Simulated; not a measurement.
# Anharmonic phonons and stability of CaS (Oldhamite, Fm-3m)

Wanted: self-consistent phonon frequencies, thermal pressure and a stability verdict for CaS (Oldhamite).

Main program and level: unnamed code; DFT LDA, scalar-relativistic, plane waves, PAW; PAW set soft_1.

The database entry behind the starting cell differs from later determinations by our own check (0.1 to 0.3 % short, probably kX units), so it need not match the best structure at ambient conditions.

## (1) Set-up

The structure is cubic, space group Fm-3m (No. 225). Conventional cell: a = 5.686 Å, b = 5.686 Å, c = 5.686 Å, α = 90.00°, β = 90.00°, γ = 90.00°. Nearest to Ca lie 6 S at 2.84 Å. S has 6 Ca at 2.84 Å nearest. Farther neighbours and most contacts between anions are not listed.

## (2) A first coarse run

Before spending time, one coarse run tells the gap and the pressure of the starting cell.

Contents of input.yaml:

```yaml
crystal:
  lattice:
    - [0.0, 2.843, 2.843]
    - [2.843, 0.0, 2.843]
    - [2.843, 2.843, 0.0]
  atoms:
    - { symbol: Ca, position: [0.0, 0.0, 0.0] }
    - { symbol: S, position: [0.5, 0.5, 0.5] }
kpoints:
  mp_grid: { grid: [6, 6, 6] }
hamiltonian:
  xc: lda
  pseudopotentials: { kind: paw, paw: { folder: soft_1 }, xc_functional: pbe }
scf:
  occupations: { method: gaussian, width: 0.1 }
  lower_state_search: "off"
output:
  forces: true
  stress: true
  eigenvalues: true
```

The run is started by

```
> dft run input.yaml --threads 8 --pin off --max-ram 16384MiB --backend cpu --events-out ev --progress --plain --runs-dir out
```

Numbers of over 12 decimals in the logs are rounded to 6 here.

Log:

```text
Engine: dft, aarch64-unknown-linux-gnu
Pseudopotentials: kind: paw
Pseudopotential: Ca, paw, valence charge 10, recommended cutoff 420 eV (normal), soft_1/Ca.paw
Pseudopotential: S, paw, valence charge 6, recommended cutoff 420 eV (normal), soft_1/S.paw
Functional definition: SPW92
  exchange = slater_x
  correlation = pw_c
Crystal: 2 atoms, lattice volume = 45.958 Å³
Basis set: ecut = 420 eV, 893 PW (Γ)
Bands: 12, of which v1, the nominal top of the filled ones, is band 8 counted from 1 (7 counted from 0)
Symmetry: 48 space group operations
Space group: Fm-3m (ITA 225), of the structure as read, at distance tolerance 3.6e-5 Å
k-points: 16 of 216
Non-local potential: Ca, projectors of the file, l = 0: 3, l = 1: 2, l = 2: 2
Non-local potential: S, projectors of the file, l = 0: 2, l = 1: 2, l = 2: 1
PAW form: soft (Blöchl's): semilocal exchange-correlation on the pseudo side does not see the compensation charge
PAW frozen core: Ca, regenerated for the run's functional, and the local potential with it (the file was generated under x = pbe(κ = 0.804, μ = 0.219515), c = pbe(β = 0.066725))
PAW frozen core: S, regenerated for the run's functional, and the local potential with it (the file was generated under x = pbe(κ = 0.804, μ = 0.219515), c = pbe(β = 0.066725))
PAW one-centre angular grid: Ca, 110 points (default); XC on 64 Gauss nodes
PAW one-centre angular grid: S, 110 points (default); XC on 64 Gauss nodes
Initial density: superposition of atomic densities (chi_scale 0.1, normalization cell, long waves kept (reshape's long-wave potential 0.00 eV rms))
Initial wavefunctions: pseudopotential atomic-orbital guess
Functional: x = slater, c = lda
SCF iter   1: F=—  HF=-2646.994221 eV  |F-HF|=—  |Δ(HF+E_count)|=         —  Δρ=3.48e-2  dr2=8.17e-1  ethr=3.10e-3  ⟨swp⟩=7.4  Hψ=1398  notcnv=0
preconditioner: auto → none  [insulator: Δε(μ)=1.535 eV  Ē_g=8.207 eV  σ=0.100 eV  W_gap=1.00  n_scr=14 (ndim 8)  ℏωp=15.5 eV  f_vac=0.000  D(μ)=0.00/eV (n_scr^D=0)  ε∞_Penn≈4.6]
SCF iter   2: F=—  HF=-2646.690987 eV  |F-HF|=—  |Δ(HF+E_count)|=   3.03e-1  Δρ=1.29e-2  dr2=1.11e-1  ethr=3.10e-3  ⟨swp⟩=3.1  Hψ=554  notcnv=0
SCF iter   3: F=—  HF=-2646.666496 eV  |F-HF|=—  |Δ(HF+E_count)|=   2.45e-2  Δρ=5.81e-3  dr2=1.30e-2  ethr=6.92e-4  ⟨swp⟩=2.2  Hψ=312  notcnv=0
SCF iter   4: F=—  HF=-2646.665382 eV  |F-HF|=—  |Δ(HF+E_count)|=   1.11e-3  Δρ=2.21e-3  dr2=2.46e-3  ethr=8.12e-5  ⟨swp⟩=1.7  Hψ=215  notcnv=0
SCF iter   5: F=—  HF=-2646.665099 eV  |F-HF|=—  |Δ(HF+E_count)|=   2.83e-4  Δρ=4.32e-4  dr2=9.33e-5  ethr=1.54e-5  ⟨swp⟩=2.0  Hψ=318  notcnv=0
SCF iter   6: F=—  HF=-2646.665094 eV  |F-HF|=—  |Δ(HF+E_count)|=   4.58e-6  Δρ=4.25e-5  dr2=7.93e-7  ethr=5.83e-7  ⟨swp⟩=2.2  Hψ=321  notcnv=0
SCF iter   7: F=-2646.665095 eV  HF=-2646.665095 eV  |F-HF|=9.09e-11  |Δ(HF+E_count)|=   7.19e-8  Δρ=2.01e-6  dr2=1.55e-9  ethr=6.25e-10  ⟨swp⟩=7.7  Hψ=1117  notcnv=0
SCF 1 converged in 7 iterations: F = -2646.665095 eV  dr2 = 1.55e-9
  greatest PAW one-centre occupation: 0.996 electrons in one spin orbital (limit 2), on the Ca atom at site 0 (counted from 0), in its partial waves of l = 0
SCF converged after 7 iterations
Free energy (F): -2646.665095 eV
Harris-Foulkes:  -2646.665095 eV  (|F-HF|=9.09e-11)
Internal energy: -2646.665095 eV  (E = F + TS)
E sigma→0 (E₀):  -2646.665095 eV
Fermi energy:    6.872939 eV
--- Per-component energies (eV) ---
  E_band       = -135.921950
  E_kinetic    = 360.683614
  E_local      = -832.466567  (includes V_loc(G=0)·N_el)
  E_nonlocal   = 128.569518
  E_hartree    = 266.636358
  E_xc         = -215.546920
  E_vxc        = -242.348023  (∫ρ·V_xc dr)
  E_paw        = -1399.843367  (= ΣΔE_a)
  E_vpaw       = -83.632985  (= ΣTr[D̂ρ^β])
  E_aug_tail   = -0.000002  (compensation charges beyond the density's cutoff)
  E_ewald      = -955.134092
  E_core_change = 0.436364  (= ΣΔE_core)
  E_smearing   = -0.000000  (= −TS)
  E_closure    = -0.000000  (closes the sum)
  Σ components = -2646.665095   (vs F -2646.665095, Δ=0.00e0)
--- Forces (eV/Å), atoms counted from 1 ---
  atom   1  Ca    -0.00000000     0.00000000     0.00000000
  atom   2  S      0.00000000     0.00000000    -0.00000000
  max |Σ_I F_I| component: 3.70e-30 eV/Å
--- Stress (GPa, compression-positive) ---
       -3.851671      -0.000000      -0.000000
       -0.000000      -3.851671       0.000000
       -0.000000      -0.000000      -3.851671
  P = ⅓ Tr σ = -3.8517 GPa (-38.517 kbar)
--- Band table (eV; the first three rows and the last of 16) ---
  k-point 0: bands = [... 4 lower, -5.5161, 5.8038, 5.8038, 5.8038, 9.7054, 9.7675, 9.7675, 9.7675]
  k-point 1: bands = [... 4 lower, -5.3237, 4.7124, 5.4189, 5.4189, 9.7702, 10.1627, 10.1627, 10.9813]
  k-point 2: bands = [... 4 lower, -4.9054, 3.2294, 4.8397, 4.8397, 10.1384, 11.1034, 11.1034, 12.3026]
  k-point 15: bands = [... 4 lower, -4.7831, 3.6903, 4.3537, 4.3756, 9.2877, 11.5364, 11.5431, 12.1925]
```

The job ended after 0.73 s (8 threads of Arm Neoverse V2, shared host; peak memory 0.27 GiB).

In the SCF lines HF is the Harris–Foulkes energy and dr2 the Hartree energy of the density residual, in eV; the loop may stop once dr2 is under the threshold and the program's other checks hold. Hψ counts applications of the Hamiltonian.

Numbers from this step:

```yaml
pressure: -3.852 GPa
gap_on_the_k_mesh: 2.138 eV
volume_per_atom: 22.98 Å³/atom
```

The start is under -3.9 GPa at this level and looks like an insulator or semiconductor on this mesh.

## (3) Finding the static equilibrium

Phonons are second derivatives about a minimum, so cell and atoms are relaxed first, inside the symmetry of the start.

input.yaml, the sections that differ from step 2:

```yaml
kpoints:
  mp_grid: { grid: [8, 8, 8] }
scf:
  occupations: { method: gaussian, width: 0.02 }
  lower_state_search: "off"
relax:
  adjacent_minimum: "off"
  f_tol: 0.005
  max_steps: 80
  cell: { stress_tol: 0.05 }
# crystal, hamiltonian, output: as in step 2
```

Log:

```text
[...]
Crystal: 2 atoms, lattice volume = 45.958 Å³
Basis set: ecut = 420 eV, 893 PW (Γ)
Bands: 12, of which v1, the nominal top of the filled ones, is band 8 counted from 1 (7 counted from 0)
Symmetry: 48 space group operations
[...]
k-points: 29 of 512
[...]
SCF iter   1: F=—  HF=-2646.995137 eV  |F-HF|=—  |Δ(HF+E_count)|=         —  Δρ=3.48e-2  dr2=8.20e-1  ethr=3.10e-3  ⟨swp⟩=7.8  Hψ=2675  notcnv=0
[...]
SCF iter   7: F=-2646.665743 eV  HF=-2646.665743 eV  |F-HF|=3.91e-11  |Δ(HF+E_count)|=   8.99e-8  Δρ=1.78e-6  dr2=1.20e-9  ethr=6.25e-10  ⟨swp⟩=7.0  Hψ=1890  notcnv=0
SCF 1 converged in 7 iterations: F = -2646.665743 eV  dr2 = 1.20e-9
[...]
relax step   1: F+E_penalty+E_count = -2646.66574262 eV  Δ(F+E_penalty+E_count) = +0.000e0 eV  max|allowed force component| = 3.698e-30 eV/Å  Δτ_max = 0.0000 Å  P = -3.860 GPa  Ω = 45.958 Å³  (7 SCF iters, dr2 threshold 1.00e-7 eV, accepted)
Crystal: 2 atoms, lattice volume = 41.448 Å³
Basis set: ecut = 420 eV, 869 PW (Γ)
[...]
iter 1 solved again at ethr=5.06e-5 eV; its pass at ethr=3.10e-3 eV (dr2=8.10e-3 eV) is discarded
[...]
SCF iter   5: F=-2646.689926 eV  HF=-2646.689926 eV  |F-HF|=1.23e-8  |Δ(HF+E_count)|=   2.53e-7  Δρ=2.89e-5  dr2=1.00e-7  ethr=1.25e-9  ⟨swp⟩=4.6  Hψ=1744  notcnv=0
the search or the solves at the SCF's close seem to have found levels that the self-consistency loop had missed (the run counts 1). By its estimate they hold under 1e-12 electrons; where the run keeps them, the occupations were computed again with them
SCF 2 converged in 5 iterations: F = -2646.689926 eV  dr2 = 1.00e-7
relax step   2: F+E_penalty+E_count = -2646.68992556 eV  Δ(F+E_penalty+E_count) = -2.418e-2 eV  max|allowed force component| = 2.482e-30 eV/Å  Δτ_max = 0.0000 Å  P = +2.772 GPa  Ω = 41.448 Å³  energy of the carried Pulay correction = +5.121e-4 eV  (5 SCF iters, dr2 threshold 2.00e-7 eV, accepted)
Crystal: 2 atoms, lattice volume = 43.221 Å³
[...]
SCF iter   5: F=-2646.702978 eV  HF=-2646.702978 eV  |F-HF|=2.46e-9  |Δ(HF+E_count)|=   5.75e-8  Δρ=1.24e-5  dr2=2.06e-8  ethr=1.25e-9  ⟨swp⟩=6.4  Hψ=1882  notcnv=0
SCF 3 converged in 5 iterations: F = -2646.702978 eV  dr2 = 2.06e-8
relax step   3: F+E_penalty+E_count = -2646.70297808 eV  Δ(F+E_penalty+E_count) = -1.305e-2 eV  max|allowed force component| = 2.077e-29 eV/Å  Δτ_max = 0.0000 Å  P = -0.268 GPa  Ω = 43.221 Å³  energy of the carried Pulay correction = +3.046e-4 eV  (5 SCF iters, dr2 threshold 2.00e-7 eV, accepted)
[...]
relax step   4: F+E_penalty+E_count = -2646.70314056 eV  Δ(F+E_penalty+E_count) = -1.625e-4 eV  max|allowed force component| = 2.130e-29 eV/Å  Δτ_max = 0.0000 Å  P = -0.016 GPa  Ω = 43.058 Å³  energy of the carried Pulay correction = +3.233e-4 eV  (4 SCF iters, dr2 threshold 1.79e-7 eV, accepted)
[...]
SCF iter   1: F=—  HF=-2646.702841 eV  |F-HF|=—  |Δ(HF+E_count)|=         —  Δρ=7.04e-5  dr2=2.46e-7  ethr=1.38e-6  ⟨swp⟩=3.0  Hψ=3589  notcnv=0
eigensolver tolerance schedule: the retry pair's looser diagonalisation over-reported the residual by 896.37 of it (diagonalisation noise at 0.66 of the residual, at the tolerance the schedule requests for it); recorded, not acted on — ethr = c·dr2/N_el stays at c = 1.0e-1
[...]
SCF iter   2: F=—  HF=-2646.702841 eV  |F-HF|=—  |Δ(HF+E_count)|=   8.29e-7  Δρ=3.48e-5  dr2=6.11e-8  ethr=1.54e-9  ⟨swp⟩=2.9  Hψ=633  notcnv=0
[...]
SCF iter   7: F=-2646.702841 eV  HF=-2646.702841 eV  |F-HF|=0.00e0  |Δ(HF+E_count)|=  1.27e-11  Δρ=2.47e-8  dr2=3.53e-13  ethr=1.00e-12  ⟨swp⟩=6.0  Hψ=1365  notcnv=0
SCF 5 converged in 7 iterations: F = -2646.702841 eV  dr2 = 3.53e-13
relax step   5: F+E_penalty+E_count = -2646.70284148 eV  Δ(F+E_penalty+E_count) = +2.991e-4 eV  max|allowed force component| = 1.381e-29 eV/Å  Δτ_max = 0.0000 Å  P = -0.017 GPa  Ω = 43.058 Å³  stress off target by 1.71e-2 GPa  SCF on the basis re-selected at this cell (its energy is not comparable with the rows above)  (7 SCF iters)
basis re-selected at this cell: Δ(F+E_penalty+E_count) = +2.991e-4 eV, ΔP = -0.001 GPa vs the last step (what re-selecting the basis moved, of the pressure what is left beyond the Pulay correction that the steps carried, after the strain that the cell walked since its last selection, with what the two solves' SCF thresholds leave and, on support functions, any second-order correction that the steps lacked; it is no m [...]
SCF converged after 7 iterations
Free energy (F): -2646.702841 eV
[...]
Internal energy: -2646.702841 eV  (E = F + TS)
E sigma→0 (E₀):  -2646.702841 eV
Fermi energy:    7.495162 eV
[...]
--- Stress (GPa, compression-positive) ---
       -0.017111      -0.000000      -0.000000
       -0.000000      -0.017111      -0.000000
       -0.000000      -0.000000      -0.017111
  P = ⅓ Tr σ = -0.0171 GPa (-0.171 kbar)
--- Band table (eV; the first three rows and the last of 29) ---
  k-point 0: bands = [... 4 lower, -5.0356, 6.5091, 6.5091, 6.5091, 10.4458, 10.4458, 10.4458, 10.8357]
  k-point 1: bands = [... 4 lower, -4.9042, 5.7740, 6.2380, 6.2380, 10.4884, 10.6995, 10.6995, 11.6131]
  k-point 2: bands = [... 4 lower, -4.5700, 4.4905, 5.7213, 5.7213, 10.6378, 11.3395, 11.3395, 12.7585]
  k-point 28: bands = [... 4 lower, -4.1652, 4.5521, 4.5521, 4.7678, 11.2172, 11.2172, 12.5310, 13.0837]
--- Relaxed structure (4 steps of the walk, 4 accepted, 1 SCFs on fresh bases) ---
  F+E_penalty+E_count = -2646.70284148 eV   max|allowed force component| = 1.381e-29 eV/Å   (the final SCF, on the basis selected at the relaxed cell)
  cell:  # Å, volume = 43.0584 Å³
    - [0, 2.781908, 2.781908]
    - [2.781908, 0, 2.781908]
    - [2.781908, 2.781908, 0]
  atoms:
    - { symbol: Ca, position: [0, 0, 0] }
    - { symbol: S, position: [0.500000, 0.500000, 0.500000] }
```

Run time: 1.1 s. Hardware: 8 threads; peak memory 0.29 GiB.

Relaxation path:

| step | energy less that of the first step (eV) | largest force component (eV/Å) | pressure (GPa) | volume (Å³) |
| --- | --- | --- | --- | --- |
| 1 | 0.0000 | 0.0000 | -3.86 | 45.96 |
| 2 | -0.0242 | 0.0000 | 2.77 | 41.45 |
| 3 | -0.0372 | 0.0000 | -0.27 | 43.22 |
| 4 | -0.0374 | 0.0000 | -0.02 | 43.06 |
| 5* | -0.0371 | 0.0000 | -0.02 | 43.06 |

Relaxation steps marked * repeat the geometry before them on a plane-wave basis chosen anew for their cell, so energy and pressure can jump there.

The run keeps the 48 symmetry operations that it works with, so distortions that break them were not tested.

| conventional cell, symmetrised | before | after | change |
| --- | --- | --- | --- |
| a (Å) | 5.686 | 5.564 | -2.1 % |
| b (Å) | 5.686 | 5.564 | -2.1 % |
| c (Å) | 5.686 | 5.564 | -2.1 % |
| volume (Å³/atom) | 22.98 | 21.53 | -6.3 % |

Final coordinates:

```cif
data_structure
_symmetry_space_group_name_H-M 'P 1'
_symmetry_Int_Tables_number 1
_cell_length_a 3.9342
_cell_length_b 3.9342
_cell_length_c 3.9342
_cell_angle_alpha 60.000
_cell_angle_beta 60.000
_cell_angle_gamma 60.000
_cell_volume 43.06
loop_
_atom_site_label
_atom_site_type_symbol
_atom_site_fract_x
_atom_site_fract_y
_atom_site_fract_z
_atom_site_occupancy
Ca1 Ca 0.00000 0.00000 0.00000 1
S2 S 0.50000 0.50000 0.50000 1
```

This step gave:

* pressure: -0.01711 GPa
* gap on the k-mesh: 1.972 eV
* volume per atom: 21.53 Å³/atom

The relaxation ends with a pressure of -0.02 GPa.

## (4) Tight relaxation

The thresholds are tightened for a last relaxation ahead of the phonons, and where mesh or smearing change with them the cell follows.

input.yaml, the sections that differ from step 3:

```yaml
crystal:
  lattice:
    - [0.0, 2.7819079462, 2.7819079462]
    - [2.7819079462, 0.0, 2.7819079462]
    - [2.7819079462, 2.7819079462, 0.0]
  atoms:
    - { symbol: Ca, position: [0.0, 0.0, 0.0] }
    - { symbol: S, position: [0.5, 0.5, 0.5] }
scf:
  occupations: { method: fixed }
  lower_state_search: "off"
relax:
  adjacent_minimum: "off"
  f_tol: 0.001
  max_steps: 60
  cell: { stress_tol: 0.01 }
# kpoints, hamiltonian, output: as in step 3
```

Log:

```text
[...]
Crystal: 2 atoms, lattice volume = 43.058 Å³
Basis set: ecut = 420 eV, 869 PW (Γ)
Bands: 12, of which v1, the nominal top of the filled ones, is band 8 counted from 1 (7 counted from 0)
Symmetry: 48 space group operations
[...]
k-points: 29 of 512
[...]
k-point 28: bands = [... 4 lower, -4.1628, 4.5545, 4.5545, 4.7701, 11.2203, 11.2203, 12.5346, 13.0876]
--- Relaxed structure (3 steps of the walk, 3 accepted, 1 SCFs on fresh bases) ---
[...]
cell:  # Å, volume = 43.0475 Å³
    - [0, 2.781673, 2.781673]
    - [2.781673, 0, 2.781673]
    - [2.781673, 2.781673, 0.0]
  atoms:
    - { symbol: Ca, position: [0, 0, 0] }
    - { symbol: S, position: [0.5, 0.5, 0.5] }
[key lines of the parts left out:]
SCF converged after 7 iterations
Free energy (F): -2646.702843 eV
Fermi energy:    6.511991 eV
P = ⅓ Tr σ = -0.0000 GPa (-0.000 kbar)
```

The job ended after 0.84 s (8 threads; peak memory 0.29 GiB).

Little changed from the start: no atom moved by 0.005 Å and no cell edge by 0.1 %.

Numbers from this step:

| Item | Value |
| --- | --- |
| pressure | -3.80e-5 GPa |
| gap on the k-mesh | 1.971 eV |
| volume per atom | 21.52 Å³/atom |

The residual pressure is -3.8e-5 GPa, small enough for phonons.

(Part 1 of 2 ends here.)

[Logs are printed without paths, hosts, clocks, repeated set-up lines and the standing remarks that a program may print on its own settings, such as how far it seeks lower states.]

[Hosts, paths, dates, database ids (printed as entryN), source tags and the programs' standing remarks are cut or masked in the printed files.]

[A step with changed settings may run another functional than the one named; its input shows which.]
